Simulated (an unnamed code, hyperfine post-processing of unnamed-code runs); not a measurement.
# A contact shift by hand: 7Li in Li2MnP2O7

A spin-polarised calculation (DFT, PBEsol+U, plane-wave PAW, default files (PAW set soft_2), collinear spin, scalar-relativistic; the unnamed code) with all Mn moments parallel (S = 2.5 each) puts a spin density ρ↑ − ρ↓ of 0.001582 e/Å³, counted along the moments, at one Li nucleus (3 Mn through links of 104 to 106° (3)). Take g = 2, spin-only moments and Θ = 0 K (a pure Curie law); γ/2π of 7Li is 16.5483 MHz/T.

**Task.** Find the contact field, the hyperfine constant and the contact shift at 340 K and 380 K, supposing that the crystal is a paramagnet with these local moments at both.

1. A spin density ρ_s carries a moment density μB ρ_s, and the contact field is B_c = (2μ₀/3) μB ρ_s. For 1 e/Å³ that is 7.769 T, so B_c = 0.01229 T.

2. With H = A S·I summed over the ions, A = γB_c/(2πS) = 16.5483 × 0.01229 / 2.5 = 0.0814 MHz.

3. In a field B0 the paramagnet reaches only a fraction of saturation, M/M_sat = g μB (S + 1) B0 / [3 k_B (T − Θ)]. At 340 K this is 4.6098e-03 per tesla, or 3.25 % at 7.05 T.

4. The shift is that fraction of B_c over B0, so B0 drops out: δ = 0.01229 × 4.6098e-03 × 10⁶ = 57 ppm at 340 K.

5. At 380 K it scales by (340 − Θ)/(380 − Θ) = 0.895, to 51 ppm.

6. The sign says that the spin at the nucleus is parallel to the Mn moments, as where half-filled orbitals delocalise onto the site. Over this level and the 2 others of the session's ladder with the same moment and an open gap (any hybrids aside), the field runs from 0.00511 to 0.0123 T. Orbital and pseudocontact parts are not included.

The run (unnamed code, SCF and fields at the nuclei, PBEsol+U, spin-polarised, Li2MnP2O7, 24 atoms, k-mesh 5×5×2, cutoff 420 eV) took 42 s on 8 threads of Arm Neoverse V1, shared host.

[Hosts, paths, dates, database ids (printed as entryN), source tags and the programs' standing remarks are cut or masked in the printed files.]
